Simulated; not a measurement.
# CoCu2SiS4: spectral function in the small cell's zone, part 2 of 3

How much of the parent's band structure survives the superstructure in CoCu2SiS4?

DFT, LDA, plane-wave PAW, default files, scalar-relativistic (the session's first sound run).

So far: The structure; Effective bands.

## Step 2: Effective bands (continued)

The DOS has structure finer than the step of the table below, so its rows give means over 1 eV, whole bins alone (the curve runs from -16.6 to 4.88 eV). Peaks (eV: height): total -13.3: 12.5, -3.9: 22.1, -2.2: 24.7, -1.6: 12.7; Cu 3d -3.9: 7.43, -2.3: 20.3; S 3p -8.1: 3.53, -5.6: 4.72, -3.9: 12.3, -3.4: 3.72; Co 3d -2.5: 4.26, -2.0: 4.71, -0.4: 4.41, 0.1: 3.51; Si 3p -13.3: 1.50, -5.9: 1.07, 3.6: 1.94.

* holds the states left over by the projection beside any projected weight of its own, shared among the starred shells. DOS against E, zero at the Fermi level; means over each step; 7 of 11 lines; values in states/eV/cell:

| E (eV) | total | Cu 3d | S 3p | Co 3d | Si 3p | S 3s | Cu 4s |
| --- | --- | --- | --- | --- | --- | --- | --- |
| -16 | 0 | 0 | 0 | 0 | 0 | 0 | 0 |
| -15 | 1.78 | 0.0147 | 0.0822 | 0.00528 | 0.00714 | 1.09 | 0.124 |
| -14 | 1.72 | 0.0192 | 0.0203 | 0.00862 | 0.189 | 1.25 | 0.126 |
| -13 | 4.50 | 0.0823 | 0.0144 | 0.0281 | 0.536 | 3.62 | 0.126 |
| -12 | 0 | 0 | 0 | 0 | 0 | 0 | 0 |
| -11 | 0 | 0 | 0 | 0 | 0 | 0 | 0 |
| -10 | 0 | 0 | 0 | 0 | 0 | 0 | 0 |
| -9 | 0.0158 | 1.4e-4 | 0.00756 | 9.4e-5 | 3.7e-6 | 0.00129 | 0.00134 |
| -8 | 1.98 | 0.0584 | 0.939 | 0.0207 | 0.00393 | 0.326 | 0.0675 |
| -7 | 0.0760 | 0.00133 | 0.0489 | 8.1e-4 | 0.0127 | 5.2e-4 | 0.0108 |
| -6 | 5.03 | 0.282 | 3.27 | 0.109 | 0.748 | 0.0925 | 0.356 |
| -5 | 4.87 | 0.575 | 3.25 | 0.169 | 0.344 | 0.0824 | 0.247 |
| -4 | 11.0 | 3.14 | 6.42 | 1.01 | 0.110 | 0.0406 | 0.0991 |
| -3 | 2.41 | 1.11 | 0.712 | 0.507 | 0.0138 | 0.00745 | 0.00638 |
| -2 | 15.2 | 10.4 | 1.17 | 2.93 | 0.155 | 0.159 | 0.0496 |
| -1 | 7.81 | 3.40 | 2.22 | 1.68 | 0.0953 | 0.151 | 0.0276 |
| 0 | 4.65 | 0.597 | 1.07 | 2.65 | 0.0690 | 0.0561 | 0.0167 |
| 1 | 0.966 | 0.0725 | 0.260 | 0.567 | 0.00916 | 0.00712 | 0.00231 |
| 2 | 0.284 | 0.00593 | 0.0625 | 0.00487 | 0.0314 | 0.0392 | 0.0190 |
| 3 | 4.43 | 0.0796 | 0.938 | 0.0978 | 0.960 | 0.406 | 0.293 |
| 4 | 4.23 | 0.0502 | 0.760 | 0.0597 | 1.06 | 0.281 | 0.323 |

This run's widths, added to any smearing of the DOS itself: Gaussian 0.3 eV, Lorentzian 0.2 eV plus 0.05 an eV of depth. The intensity by binding energy, zero at the Fermi level; values in % of the maximum within 13 eV:

| binding energy (eV) | 21.2 eV | 150 eV | 1486.7 eV | 5950 eV |
| --- | --- | --- | --- | --- |
| -1 | 1.58 | 1.44 | 1.51 | 1.03 |
| 0 | 13.4 | 13.0 | 11.8 | 6.35 |
| 1 | 44.1 | 39.9 | 41.8 | 24.2 |
| 2 | 48.9 | 83.8 | 83.4 | 38.8 |
| 3 | 19.1 | 16.5 | 17.3 | 8.91 |
| 4 | 99.2 | 42.3 | 48.7 | 29.0 |
| 5 | 49.4 | 13.2 | 19.1 | 22.2 |
| 6 | 41.8 | 8.80 | 14.6 | 21.1 |
| 7 | 6.74 | 1.78 | 3.40 | 6.08 |
| 8 | 13.2 | 3.32 | 11.0 | 27.8 |
| 9 | 2.79 | 0.873 | 2.61 | 6.44 |
| 10 | 1.02 | 0.495 | 1.66 | 4.50 |
| 11 | 0.609 | 0.511 | 2.34 | 7.10 |
| 12 | - | 0.948 | 5.75 | 18.6 |
| 13 | - | 4.79 | 33.0 | 109 |
| 14 | - | 3.46 | 24.1 | 80.0 |
| 15 | - | 1.99 | 14.0 | 46.5 |
| 16 | - | 0.518 | 3.32 | 10.8 |

Maxima picked by a test of local sharpness, so broad peaks and shoulders can be missing; peaks within 0.45 eV of a curve's cut are left out. Valence peaks, by row:

| photon energy (eV) | binding energy (eV) | height (% of the maximum within 13 eV) | main shell | its share (%) |
| --- | --- | --- | --- | --- |
| 21.2 | 8.1 | 13.94 | S 3p | 91.32 |
| 21.2 | 5.7 | 47.84 | S 3p | 94.23 |
| 21.2 | 4 | 100 | S 3p | 86.92 |
| 21.2 | 2.2 | 52.4 | Cu 3d | 59.97 |
| 21.2 | 1.5 | 47.82 | S 3p | 55.92 |
| 150 | 13.35 | 6.575 | S 3s | 80.83 |
| 150 | 3.95 | 42.99 | Cu 3d | 57.88 |
| 150 | 2.25 | 100 | Cu 3d | 79 |
| 1487 | 13.35 | 45.82 | S 3s | 94.51 |
| 1487 | 8.1 | 11.69 | S 3s | 38.4 |
| 1487 | 5.7 | 16.91 | S 3p | 50.69 |
| 1487 | 3.95 | 49.21 | Cu 3d | 52.72 |
| 1487 | 2.25 | 100 | Cu 3d | 82.37 |
| 5950 | 13.35 | 152.2 | S 3s | 95.59 |
| 5950 | 8.1 | 29.62 | S 3s | 50.89 |
| 5950 | 5.8 | 22.93 | Cu 4s | 29.81 |
| 5950 | 4.05 | 29.37 | S 3p | 38.61 |
| 5950 | 2.2 | 43.07 | Cu 3d | 65.54 |

The intensity has structure finer than the step of the table below, so its rows give means over 1 eV, whole bins alone (the curve runs from -16.6 to 1.38 eV). Peaks (eV: height): Cu L-alpha -2.1: 100.0; Co L-alpha -2.0: 99.8; S K-beta -4.1: 100.0, -1.1: 41.2; S K-beta, E along x -4.1: 100, -1.0: 40.6; S K-beta, E along y -4.1: 100, -1.0: 40.6.

Shapes are the site's partial DOS without matrix elements, which overweights lines from ligand s bands. Intensity against emission energy less the core level's binding energy, zero at the Fermi level; means over each step; 7 of 12 lines; values in % of the unpolarised maximum:

| emission energy less the core level's binding energy (eV) | Cu L-alpha | Co L-alpha | S K-beta | S K-beta, E along x | S K-beta, E along y | S K-beta, E along z | S L2,3 |
| --- | --- | --- | --- | --- | --- | --- | --- |
| -16 | 0.248 | 0.235 | 0.696 | 0.695 | 0.695 | 0.698 | 7.54 |
| -15 | 0.406 | 0.409 | 1.27 | 1.27 | 1.27 | 1.27 | 28.6 |
| -14 | 0.707 | 0.760 | 1.35 | 1.34 | 1.34 | 1.36 | 66.3 |
| -13 | 0.829 | 0.880 | 1.17 | 1.16 | 1.16 | 1.19 | 75.0 |
| -12 | 0.551 | 0.520 | 1.24 | 1.23 | 1.23 | 1.26 | 15.8 |
| -11 | 0.537 | 0.485 | 1.69 | 1.68 | 1.68 | 1.73 | 4.47 |
| -10 | 0.678 | 0.607 | 2.87 | 2.81 | 2.81 | 2.97 | 2.40 |
| -9 | 1.04 | 0.960 | 7.39 | 7.14 | 7.14 | 7.89 | 3.56 |
| -8 | 1.68 | 1.59 | 14.6 | 14.2 | 14.2 | 15.4 | 7.81 |
| -7 | 2.65 | 2.44 | 20.5 | 20.5 | 20.5 | 20.5 | 2.39 |
| -6 | 6.38 | 6.35 | 52.1 | 52.8 | 52.8 | 50.8 | 3.16 |
| -5 | 15.7 | 15.3 | 77.2 | 78.0 | 78.0 | 75.7 | 3.35 |
| -4 | 32.9 | 33.3 | 92.5 | 92.6 | 92.6 | 92.3 | 1.85 |
| -3 | 52.0 | 46.4 | 42.6 | 42.4 | 42.4 | 42.9 | 1.24 |
| -2 | 91.8 | 93.6 | 31.4 | 30.8 | 30.8 | 32.4 | 5.20 |
| -1 | 51.4 | 80.2 | 39.3 | 39.0 | 39.0 | 39.6 | 5.30 |
| 0 | 16.4 | 49.4 | 20.1 | 20.8 | 20.8 | 18.3 | 1.28 |

Window up to 4.9 eV. Shell moments, by row:

| element | shell | occupied states an atom | centre of occupied part (eV) | rms width of occupied part (eV) | centre up to the window's top (eV) | rms width up to the window's top (eV) |
| --- | --- | --- | --- | --- | --- | --- |
| Cu | 4s | 0.6275 | -7.806 | 4.249 | -2.873 | 6.634 |
| Cu | 4p* | 0.2702 | -2.54 | 1.984 | 2.504 | 2.756 |
| Cu | 3d | 9.762 | -2.447 | 1.45 | -2.376 | 1.549 |
| Co | 4s | 0.5933 | -6.935 | 4.138 | -1.454 | 6.176 |
| Co | 4p* | 0.2746 | -2.599 | 2.085 | 2.476 | 2.804 |
| Co | 3d | 7.707 | -2.02 | 1.599 | -1.449 | 1.83 |
| S | 3s | 1.711 | -12.5 | 3.175 | -10.8 | 5.749 |
| S | 3p | 4.719 | -4.124 | 2.058 | -3.269 | 3.036 |
| Si | 3s | 1.1 | -10.43 | 4.032 | -5.42 | 7.282 |
| Si | 3p | 2.249 | -7.568 | 4.289 | -2.061 | 6.341 |

Spin density in the ac plane of the conventional cell at fractional y = 0.000, with atoms of Cu and Co and Si within 0.2 Å of it.

Values in e/Å³, 24 rows by 15 columns, each cell a mean:
```
3.0 0.8 0.1 0.0 0.0 0.0 0.0 0.0 0.0 0.0 0.0 0.0 0.0 0.3 2.0
0.1 0.1 0.0 0.0 0.0 0.0 0.0 0.0 0.0 0.0 0.0 0.0 0.0 0.1 0.1
0.0 0.0 0.0 0.0 0.0 0.0 0.0 0.0 0.0 0.0 0.0 0.0 0.0 0.0 0.0
0.0 0.0 0.0 0.0 0.0 0.0 0.0 0.0 0.0 0.0 0.0 0.0 0.0 0.0 0.0
0.0 0.0 0.0 0.0 0.0 0.0 0.0 0.0 0.0 0.0 0.0 0.0 0.0 0.0 0.0
0.0 0.0 0.0 0.0 0.0 0.0 0.1 0.3 0.2 0.0 0.0 0.0 0.0 0.0 0.0
0.0 0.0 0.0 0.0 0.0 0.0 0.1 0.2 0.1 0.0 0.0 0.0 0.0 0.0 0.0
0.0 0.0 0.0 0.0 0.0 0.0 0.0 0.0 0.0 0.0 0.0 0.0 0.0 0.0 0.0
0.0 0.0 0.0 0.0 0.0 0.0 0.0 0.0 0.0 0.0 0.0 0.0 0.0 0.0 0.0
0.0 0.0 0.0 0.0 0.0 0.0 0.0 0.0 0.0 0.0 0.0 0.0 0.0 0.0 0.0
0.0 0.0 0.0 0.0 0.0 0.0 0.0 0.0 0.0 0.0 0.0 0.0 0.0 0.0 0.0
0.0 0.0 0.0 0.0 0.0 0.0 0.0 0.0 0.0 0.0 0.0 0.0 0.0 0.0 0.0
0.0 0.0 0.0 0.0 0.0 0.0 0.0 0.0 0.0 0.0 0.0 0.0 0.0 0.0 0.0
0.0 0.0 0.0 0.0 0.0 0.0 0.0 0.0 0.0 0.0 0.0 0.0 0.0 0.0 0.0
0.0 0.0 0.0 0.0 0.0 0.0 0.0 0.0 0.0 0.0 0.0 0.0 0.0 0.0 0.0
0.0 0.0 0.0 0.0 0.0 0.0 0.0 0.0 0.0 0.0 0.0 0.0 0.0 0.0 0.0
0.0 0.0 0.0 0.0 0.0 0.0 0.0 0.0 0.0 0.0 0.0 0.0 0.0 0.0 0.0
0.0 0.0 0.0 0.0 0.0 0.0 0.1 0.3 0.2 0.0 0.0 0.0 0.0 0.0 0.0
0.0 0.0 0.0 0.0 0.0 0.0 0.1 0.2 0.1 0.0 0.0 0.0 0.0 0.0 0.0
0.0 0.0 0.0 0.0 0.0 0.0 0.0 0.0 0.0 0.0 0.0 0.0 0.0 0.0 0.0
0.0 0.0 0.0 0.0 0.0 0.0 0.0 0.0 0.0 0.0 0.0 0.0 0.0 0.0 0.0
0.0 0.0 0.0 0.0 0.0 0.0 0.0 0.0 0.0 0.0 0.0 0.0 0.0 0.0 0.0
0.5 0.3 0.1 0.0 0.0 0.0 0.0 0.0 0.0 0.0 0.0 0.0 0.0 0.2 0.5
5.4 1.1 0.1 0.0 0.0 0.0 0.0 0.0 0.0 0.0 0.0 0.0 0.0 0.3 3.3
```
Columns run along a (5.3 Å), rows up along c (10.3 Å), edges of the conventional cell, whose origin can differ from the input's. Atoms in or near the plane, at fractional coordinates: Cu at (0.50, 0.25), Cu at (0.50, 0.75), Co at (0.00, 0.00), Si at (0.00, 0.50).

Electrostatic potential energy in the ac plane of the conventional cell at fractional y = 0.000, with atoms of Cu and Co and Si within 0.2 Å of it. With pseudopotentials it is smooth inside the atoms' cores, unlike the true potential.

Ten even steps from '0' (-47 eV) to '9' (13 eV), each cell a mean:
```
016999999999830
468999999999975
999999999999999
999999888999999
999998423699999
999995100389999
999996100489999
999998645799999
999999999999999
788999999999987
247899999999852
005899999999720
016899999999730
468999999999875
889999999999988
999999888999999
999997423689999
999995100389999
999996100489999
999998645799999
999999999999999
889999999999998
247999999999852
005999999999720
```
Columns run along a (5.3 Å; values clipped at the 3rd and 97th percentile), rows up along c (10.3 Å), edges of the conventional cell, whose origin can differ from the input's. Atoms in or near the plane, at fractional coordinates: Cu at (0.50, 0.25), Cu at (0.50, 0.75), Co at (0.00, 0.00), Si at (0.00, 0.50).

ELF of down spins in the ac plane of the conventional cell at fractional y = 0.000, with atoms of Cu and Co and Si within 0.2 Å of it. It is the smooth field of the valence electrons, not physical close to the nuclei.

Ten even steps from '_' (0.01) to '@' (0.94), each cell a mean:
```
@@++::::..__________..::::--%%
==::..::--::..____..::--....--
::..::--==::......::--==--..::
......::--::........::--::....
______......::--::........____
______......==%%**::....______
____..::....--**++::..::..____
__..--==--::..::....--====::__
::--++**++--::....::++**++==::
==++****++--......::==++****==
--++**++--..______..::==****==
--::++==..__________..::++==::
::--++==::__________..--++++::
==**##++==::..____..--++****++
--==****++==::....--++****++==
..::==++++--......::==++++--..
__..::--::..::--::..::----..__
______......==%%**::......____
______......--**++::....______
____..::::....::::..::::..____
....::----::......::----::....
--....----::......::----::..::
**--..::::..______..::::....++
@@##--::..__________....::++@@
```
Columns run along a (5.3 Å), rows up along c (10.3 Å), edges of the conventional cell, whose origin can differ from the input's. Atoms in or near the plane, at fractional coordinates: Cu at (0.50, 0.25), Cu at (0.50, 0.75), Co at (0.00, 0.00), Si at (0.00, 0.50).

The spectra weight each projected shell by its atomic cross section (Dirac–Hartree–Slater) and angular factor, for linear light with the analyser at 10° from the polarisation. Broadening, on top of any smearing of the DOS itself: a Gaussian of 0.3 eV and a Lorentzian of 0.2 eV plus 0.05 times the binding energy (full widths), Fermi edge at 300 K. Curves are cut 10 eV under the photon energy, above any shell that the free atom's threshold puts out of reach, or at the lower edge of the window: 11.2 eV at 21.2 eV, 16.6 eV at 150 eV, 16.6 eV at 1486.7 eV and 16.6 eV at 5950 eV. A star in tables and legends marks shells that hold the states left over by the projection (1.3 % of the filled ones), a stand-in for orbitals that the files don't project on. Dipole terms alone, which is rough above 3 keV; no background, satellites or final-state effects.

Share of each shell in the spectrum's area (%), by photon energy:

| shell | 21.2 eV | 150 eV | 1486.7 eV | 5950 eV |
| --- | --- | --- | --- | --- |
| Cu 4s | 0.1 | 0.2 | 1.5 | 5.5 |
| Cu 3d | 16.9 | 58.4 | 42.4 | 10.5 |
| Co 4s | 0.1 | 0.1 | 0.8 | 3.0 |
| Co 3d | 5.9 | 22.9 | 10.5 | 2.4 |
| S 3s | 0.0 | 4.9 | 27.5 | 66.0 |
| S 3p | 76.0 | 12.4 | 14.1 | 7.0 |
| Si 3s | 0.3 | 0.5 | 2.4 | 5.2 |

At the Fermi level the DOS is 4.09 states/eV a cell, and on the broadened curves Co 3d holds 70 % of the total there.

Wall times in the study that this comes from, which may hold more runs than are used here (CoCu2SiS4, 8 atoms, k-mesh 8×8×8, cutoff 420 eV), all on 4 threads of Intel Xeon Platinum 8259CL at 2.50GHz (Skylake/Cascade Lake), shared host:

| run | level | dense mesh | wall time |
| --- | --- | --- | --- |
| SCF, states at listed k-points, bands and DOS | LDA, spin-polarised | 10×10×10 | 89 s |
| SCF and states at listed k-points | PBEsol, spin-polarised | – | 50 s |

[end of part 2 of 3]

[Logs are printed without paths, hosts, clocks, repeated set-up lines and the standing remarks that a program may print on its own settings, such as how far it seeks lower states.]

[Hosts, paths, dates, database ids (printed as entryN), source tags and the programs' standing remarks are cut or masked in the printed files.]

[Maps of the electrostatic potential energy from the program leave out the sawtooth potential of an applied field or a dipole correction, so their vacuum need not be flat; work functions include it.]
